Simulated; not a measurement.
# What other settings do to the phonons of BaTiO3 (R3m), part 2 of 2

Aim: a phonon run on BaTiO3 (R3m) at the usual settings, then tests of other inputs against it.

DFT LDA, scalar-relativistic, plane waves, PAW.

So far, highest optical mode at the zone centre (no LO-TO term) (cm⁻¹): step 2 (linear response at the zone centre) 512.

## (4) Test: symmetry off

The change under test: symmetry off. The result should not change, only the cost. Against the base run the input also has no field response and no Raman tensors.

input.yaml

```yaml
crystal:
  lattice:
    - [2.7879002201, 1.6095949425, 2.280461717]
    - [-2.7879002201, 1.6095949425, 2.280461717]
    - [0.0, -3.2191898851, 2.2804617169]
  atoms:
    - { symbol: Ba, position: [-0.0009476575, -0.0009476575, -0.0009476575] }
    - { symbol: Ti, position: [0.4902259111, 0.4902259111, 0.4902259111] }
    - { symbol: O, position: [0.5085576674, 0.5085576674, 0.0128064115] }
    - { symbol: O, position: [0.0128064115, 0.5085576674, 0.5085576674] }
    - { symbol: O, position: [0.5085576674, 0.0128064115, 0.5085576674] }
  symmetry: { detect: false }
kpoints:
  mp_grid: { grid: [6, 6, 6] }
hamiltonian:
  xc: lda
scf:
  occupations: { method: fixed }
output:
  eigenvalues: true
phonons:
  method: dfpt
```

Started as:

```
> dft run input.yaml --threads 4 --pin off --max-ram 7168MiB --backend cpu --events-out ev --progress --plain --runs-dir out
```

Numbers of over 12 decimals in the logs are rounded to 6 here.

The log of the run:

```text
[...]
Crystal: 5 atoms, lattice volume = 61.400 Å³
Basis set: ecut = 420 eV, 1213 PW (Γ), exchange–correlation on 54×54×54 points (8 copies of the dense FFT grid, shifted against one another)
Bands: 25, of which v1, the nominal top of the filled ones, is band 20 counted from 1 (19 counted from 0)
Symmetry: 1 space group operations
k-points: 112 of 216 (time reversal used)
[...]
SCF iter   1: F=—  HF=-9904.547819 eV  |F-HF|=—  |Δ(HF+E_count)|=         —  Δρ=1.88e-2  dr2=2.09e-1  ethr=1.77e-3  ⟨swp⟩=4.5  Hψ=11873  notcnv=0  defer=239
[...]
SCF iter  10: F=-9904.504584 eV  HF=-9904.504584 eV  |F-HF|=9.09e-12  |Δ(HF+E_count)|=  3.27e-11  Δρ=1.85e-7  dr2=1.49e-11  ethr=1.00e-12  ⟨swp⟩=12.9  Hψ=19926  notcnv=0
SCF 1 converged in 10 iterations: F = -9904.504584 eV  dr2 = 1.49e-11
[...]
SCF converged after 10 iterations
Free energy (F): -9904.504584 eV
[...]
Internal energy: -9904.504584 eV  (E = F + TS)
E sigma→0 (E₀):  -9904.504584 eV
Fermi energy:    10.517885 eV
[...]
--- Band table (eV; the first three rows and the last of 112) ---
  k-point 0: bands = [... 16 lower, 9.3268, 10.2152, 10.3196, 10.3196, 12.6764, 12.6764, 12.7942, 15.1311, ... 1 higher]
  k-point 1: bands = [... 16 lower, 9.1273, 9.7177, 10.1550, 10.1608, 12.7353, 13.1475, 13.1716, 15.1348, ... 1 higher]
  k-point 2: bands = [... 16 lower, 8.7887, 8.9978, 9.8303, 9.9002, 12.8060, 13.9749, 14.0370, 15.1301, ... 1 higher]
  k-point 111: bands = [... 16 lower, 8.2526, 10.5067, 10.5067, 10.5179, 15.0602, 15.1431, 15.1431, 17.4502, ... 1 higher]
[...]
ASR residual: 1.172e-4 → 0.000e0 eV/Å²; symmetrization residual: 1.616e-6 eV/Å²
  ASR residual per site (eV/Å²): 2.19e-5 4.61e-5 1.17e-4 9.95e-5 4.76e-5
[...]
non-analytic LO–TO correction: not included (Born effective charges unavailable; polar crystals: no LO–TO splitting at Γ)
```

The job ended after 3.5 min (4 threads of Arm Neoverse N1, shared host; peak memory 0.87 GiB; 9.1 min of CPU time).

Numbers from this step:

- sum-rule residual before enforcement: 1.17e-4 eV/Å²

Without the LO-TO term. Patterns of degenerate modes are one choice out of their space. Modes at Γ, with each element's share of the kinetic energy:

```
mode  frequency (cm⁻¹)  symmetry  Ba %  Ti %  O %
   1               0.0  acoustic    59    21   21
   2               0.0  acoustic    59    21   21
   3               0.0  acoustic    59    21   21
   4             160.1         E    11    10   79
   5             160.1         E    11    10   79
   6             177.4        A1    40    18   42
   7             183.9         E    30    69    1
   8             183.9         E    30    69    1
   9             225.2        A1     1    62   37
  10             281.4        A2     0     0  100
  11             295.7         E     0     0  100
  12             295.7         E     0     0  100
  13             484.1         E     0     1   99
  14             484.1         E     0     1   99
  15             512.2        A1     0     0  100
```

With symmetry off the modes at Γ move by less than 0.1 cm⁻¹.

## (5) Test: a typed displacement of 0.03 Å

The change under test: a typed displacement of 0.03 Å. A short step drowns in force noise and a long one picks up anharmonic terms. Against the base run the input also has finite displacements, to which this key belongs, in place of linear response, in the unit cell, no field response and no Raman tensors.

input.yaml: that of step 4 with these lines changed.

```diff
@@ -11,3 +11,2 @@
     - { symbol: O, position: [0.5085576674, 0.0128064115, 0.5085576674] }
-  symmetry: { detect: false }
 kpoints:
@@ -21,2 +20,4 @@
 phonons:
-  method: dfpt
+  method: fd
+  supercell: [1, 1, 1]
+  amplitude: 0.03
```

The log of the run:

```text
[...]
Crystal: 5 atoms, lattice volume = 61.400 Å³
Basis set: ecut = 420 eV, 1213 PW (Γ)
Bands: 25, of which v1, the nominal top of the filled ones, is band 20 counted from 1 (19 counted from 0)
Symmetry: 6 space group operations
k-points: 32 of 216 (time reversal used)
[...]
SCF iter   1: F=—  HF=-9904.547824 eV  |F-HF|=—  |Δ(HF+E_count)|=         —  Δρ=1.88e-2  dr2=2.09e-1  ethr=1.77e-3  ⟨swp⟩=4.5  Hψ=3397  notcnv=0  defer=69
[...]
SCF iter   8: F=-9904.504583 eV  HF=-9904.504583 eV  |F-HF|=2.47e-10  |Δ(HF+E_count)|=   2.79e-8  Δρ=1.35e-6  dr2=8.00e-10  ethr=2.50e-12  ⟨swp⟩=10.9  Hψ=5664  notcnv=0
SCF 1 converged in 8 iterations: F = -9904.504583 eV  dr2 = 8.00e-10
[...]
Symmetry: 2 space group operations
k-points: 68 of 216 (time reversal used)
[...]
iter 1 solved again at ethr=1.05e-5 eV; its pass at ethr=3.10e-3 eV (dr2=4.20e-3 eV) is discarded
[...]
SCF iter   9: F=-9904.502446 eV  HF=-9904.502446 eV  |F-HF|=3.82e-11  |Δ(HF+E_count)|=  2.22e-10  Δρ=3.12e-7  dr2=8.23e-11  ethr=1.00e-12  ⟨swp⟩=4.0  Hψ=7556  notcnv=0
SCF 2 converged in 9 iterations: F = -9904.502446 eV  dr2 = 8.23e-11
[...]
SCF iter   8: F=-9904.501891 eV  HF=-9904.501891 eV  |F-HF|=3.64e-12  |Δ(HF+E_count)|=  4.18e-11  Δρ=8.96e-8  dr2=5.66e-12  ethr=1.00e-12  ⟨swp⟩=5.0  Hψ=6137  notcnv=0
SCF 3 converged in 8 iterations: F = -9904.501891 eV  dr2 = 5.66e-12
[...]
SCF iter   9: F=-9904.501622 eV  HF=-9904.501622 eV  |F-HF|=0.00e0  |Δ(HF+E_count)|=  7.46e-11  Δρ=1.84e-7  dr2=1.41e-11  ethr=1.00e-12  ⟨swp⟩=5.1  Hψ=6375  notcnv=0
SCF 4 converged in 9 iterations: F = -9904.501622 eV  dr2 = 1.41e-11
[...]
SCF iter   7: F=-9904.501597 eV  HF=-9904.501597 eV  |F-HF|=7.28e-12  |Δ(HF+E_count)|=  1.64e-10  Δρ=2.02e-7  dr2=2.83e-11  ethr=1.00e-12  ⟨swp⟩=4.0  Hψ=7424  notcnv=0
SCF 5 converged in 7 iterations: F = -9904.501597 eV  dr2 = 2.83e-11
[...]
SCF iter   9: F=-9904.501477 eV  HF=-9904.501477 eV  |F-HF|=1.09e-11  |Δ(HF+E_count)|=  8.91e-11  Δρ=1.99e-7  dr2=3.00e-11  ethr=1.00e-12  ⟨swp⟩=5.0  Hψ=6375  notcnv=0
SCF 6 converged in 9 iterations: F = -9904.501477 eV  dr2 = 3.00e-11
[...]
SCF iter   8: F=-9904.501566 eV  HF=-9904.501566 eV  |F-HF|=0.00e0  |Δ(HF+E_count)|=  2.00e-11  Δρ=5.70e-8  dr2=3.11e-12  ethr=1.00e-12  ⟨swp⟩=4.8  Hψ=6090  notcnv=0
SCF 7 converged in 8 iterations: F = -9904.501566 eV  dr2 = 3.11e-12
Symmetry: 1 space group operations
k-points: 112 of 216 (time reversal used)
[...]
SCF iter   9: F=-9904.501406 eV  HF=-9904.501406 eV  |F-HF|=3.27e-11  |Δ(HF+E_count)|=  1.04e-10  Δρ=2.84e-7  dr2=5.10e-11  ethr=1.00e-12  ⟨swp⟩=5.1  Hψ=11081  notcnv=0
SCF 8 converged in 9 iterations: F = -9904.501406 eV  dr2 = 5.10e-11
[...]
SCF iter   8: F=-9904.501501 eV  HF=-9904.501501 eV  |F-HF|=1.82e-12  |Δ(HF+E_count)|=  3.09e-11  Δρ=7.00e-8  dr2=4.17e-12  ethr=1.00e-12  ⟨swp⟩=5.0  Hψ=10067  notcnv=0
SCF 9 converged in 8 iterations: F = -9904.501501 eV  dr2 = 4.17e-12
SCF converged after 8 iterations
Free energy (F): -9904.504583 eV
[...]
Internal energy: -9904.504583 eV  (E = F + TS)
E sigma→0 (E₀):  -9904.504583 eV
Fermi energy:    10.517884 eV
[...]
--- Forces (eV/Å), atoms counted from 1 ---
  atom   1  Ba     0.00000000    -0.00000000     0.00025781
  atom   2  Ti     0.00000000    -0.00000000     0.00086145
  atom   3  O      0.00000000     0.00043095    -0.00039450
  atom   4  O     -0.00037321    -0.00021547    -0.00039450
  atom   5  O      0.00037321    -0.00021547    -0.00039450
  max |Σ_I F_I| component: 6.42e-5 eV/Å
--- Band table (eV; the first three rows and the last of 32) ---
  k-point 0: bands = [... 16 lower, 9.3268, 10.2152, 10.3196, 10.3196, 12.6764, 12.6764, 12.7942, 15.1311, ... 1 higher]
  k-point 1: bands = [... 16 lower, 9.1273, 9.7177, 10.1550, 10.1608, 12.7353, 13.1475, 13.1716, 15.1348, ... 1 higher]
  k-point 2: bands = [... 16 lower, 8.7887, 8.9978, 9.8303, 9.9002, 12.8060, 13.9749, 14.0370, 15.1301, ... 1 higher]
  k-point 31: bands = [... 16 lower, 8.2526, 10.5067, 10.5067, 10.5179, 15.0602, 15.1430, 15.1430, 17.4502, ... 1 higher]
--- Phonons: 8 displaced members + reference (amplitude 0.03 Å, Σ member SCF iterations 67) ---
  symmetry images taken by strict's conditions (phonons.symmetry_images: auto; settled by no image being taken that strict refuses)
  ASR residual: 2.238e-2 → 0.000e0 eV/Å²; symmetrization residual: 1.125e-2 eV/Å²
  largest component of a force at the reference: 8.6e-4 eV/Å
  ASR residual per site (eV/Å²): 3.49e-3 2.24e-2 1.39e-2 1.08e-2 1.08e-2
[...]
density of states and harmonic sums: on the 16×16×16 q-mesh, interpolated from the force constants of a 1×1×1 supercell (no non-analytic term)
  largest difference from the sums on the solved wave vectors: F 6.69e-1 eV, S 9.27e-4 and C_V 2.58e-4 eV/K
  zero-point energy: 0.222237 eV/cell   skipped modes (ω ≤ 0): 6, of them read as no rigid motion or as one in doubt: 3 (7.324e-4 modes/cell left out, lowest 0.00 cm⁻¹)   left out of the sums: 9.77e-5 of the cell's modes: C_V's classical limit lies that fraction below 3 k_B per atom; for a crystal, a wire or a layer, F and S can be off by more, and a phonons.interpolated_qmesh denser along its periods is the remedy for the sampling
```

Elapsed: 61 s, on 4 threads; peak memory 0.52 GiB.

Numbers from this step:

* sum-rule residual before enforcement: 0.02238 eV/Å²
* highest optical mode at the zone centre (no LO-TO term): 512.6 cm⁻¹
* lowest optical zone-centre mode: 161.2 cm⁻¹

Without the LO-TO term. Patterns of degenerate modes are one choice out of their space. Modes at Γ, with each element's share of the kinetic energy:

```
mode  frequency (cm⁻¹)  symmetry  Ba %  Ti %  O %
   1               0.0  acoustic    59    21   21
   2               0.0  acoustic    59    21   21
   3               0.0  acoustic    59    21   21
   4             161.2         E    12     9   79
   5             161.2         E    12     9   79
   6             177.6        A1    40    18   42
   7             184.3         E    29    70    1
   8             184.3         E    29    70    1
   9             225.8        A1     1    62   37
  10             281.4        A2     0     0  100
  11             295.8         E     0     0  100
  12             295.8         E     0     0  100
  13             484.4         E     0     0   99
  14             484.4         E     0     0   99
  15             512.6        A1     0     0  100
```

With finite displacements and a typed displacement of 0.03 Å in place of linear response, the modes at Γ move by up to 1.1 cm⁻¹.

## (6) Summary of results

```
highest optical mode at the zone centre (no LO-TO term), base                           : 512 cm⁻¹
lowest optical zone-centre mode, base                                                   : 160 cm⁻¹
highest optical mode at the zone centre (no LO-TO term), symmetry off                   : 512 cm⁻¹
lowest optical zone-centre mode, symmetry off                                           : 160 cm⁻¹
highest optical mode at the zone centre (no LO-TO term), a typed displacement of 0.03 Å : 513 cm⁻¹
lowest optical zone-centre mode, a typed displacement of 0.03 Å                         : 161 cm⁻¹
```

**Reading.** Of the tests that ran, the largest move (1.1 cm⁻¹) comes with a typed displacement of 0.03 Å. With a key typed from memory the run was refused at the start: a misspelt key. With symmetry off the modes at Γ move by less than 0.1 cm⁻¹. With finite displacements and a typed displacement of 0.03 Å in place of linear response, the modes at Γ move by up to 1.1 cm⁻¹. Spin-orbit coupling is left out, which can matter for the heavy elements here. These are harmonic frequencies at zero temperature: anharmonic shifts, linewidths and thermal expansion are left out.

[Logs are printed without paths, hosts, clocks, repeated set-up lines and the standing remarks that a program may print on its own settings, such as how far it seeks lower states.]

[Hosts, paths, dates, database ids (printed as entryN), source tags and the programs' standing remarks are cut or masked in the printed files.]
